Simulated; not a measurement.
Consider NiPt3, space group Pm-3m.

```
Ni Pt
1.0
     3.85504    0.00000    0.00000
     0.00000    3.85504    0.00000
     0.00000    0.00000    3.85504
Ni Pt
1 3
Direct
  0.00000 0.00000 0.00000
  0.00000 0.50000 0.50000
  0.50000 0.00000 0.50000
  0.50000 0.50000 0.00000
```

Method: PBE; plane-wave spin-polarised DFT, collinear, default PAW files, exchange couplings from one run's states. Settings: cutoff 420 eV, 10×10×10 k-mesh, Fermi-Dirac occupations, smearing width 0.1 eV, search for lower states off, 12×12×12 mesh for the sums, bands up to c72, starting moments 0.7 0 0 0 μB. The run is spin-polarised. Functional: PBE. Couplings at constrained moments. The cell is a computed entry of a database, at its computed volume; whether it is the phase that this substance takes at low temperature was not checked, so the results belong to this structure alone. The program's own search for lower states was off in the run that this rests on.

Adiabatic magnons with no anisotropy gap and no damping.

What does the calculation give for the magnon branches?

Without anisotropy a common turn of all spins costs nothing, so the lowest branch starts at zero at Γ. It rises as q², as in a ferromagnet. On this path the spectrum ends at 101 meV (at M). No branch goes negative on this path.

The magnon branches at the labelled points (meV):

```
          point  branch 1
              Γ       0.0
0.45 of the way      45.2
              X      80.8
0.45 of the way      79.8
              M     100.7
0.45 of the way      70.8
              Γ       0.0
0.55 of the way      65.2
              R      17.0
0.45 of the way      59.0
              X      80.8
0.45 of the way      68.4
              R      17.0
```

The magnon branches as a text plot (rows in meV):

```
   98.6 |             **
   94.4 |            *
   90.2 |               *
   86.0 |
   81.8 |      *** **    *                            **
   77.6 |     *   *       *                         **  **
   73.4 |                                          *      *
   69.2 |    *             *                      *        *
   65.0 |                             **
   60.8 |                   *                    *          *
   56.6 |                            *
   52.4 |                               *
   48.3 |                    *                  *            *
   44.1 |   *                       *
   39.9 |                                *
   35.7 |                                      *              *
   31.5 |  *                  *
   27.3 |                                 *   *                *
   23.1 |                          *
   18.9 |                                  ***                  *
   14.7 |                      *
   10.5 |
    6.3 | *                       *
    2.1 |*                      **
         Γ      X      M        Γ            R         X        R
```

The run (SCF, exchange couplings and bands, from a saved state, PBE, spin-polarised, NiPt3, 4 atoms, k-mesh 10×10×10, cutoff 420 eV) took 21 min on 2 threads of Arm Neoverse V1, shared host. The earlier runs whose files it reads are not counted.

[Logs and program files are shortened in this print: banners, set-up blocks, solver, clock and traceback lines can be left out without a mark of their own.]

[Logs are printed without paths, hosts, clocks, repeated set-up lines and the standing remarks that a program may print on its own settings, such as how far it seeks lower states.]

[Hosts, paths, dates, database ids (printed as entryN), source tags and the programs' standing remarks are cut or masked in the printed files.]

[Where a cell is said to come from a database of computed structures, the database is the Materials Project.]
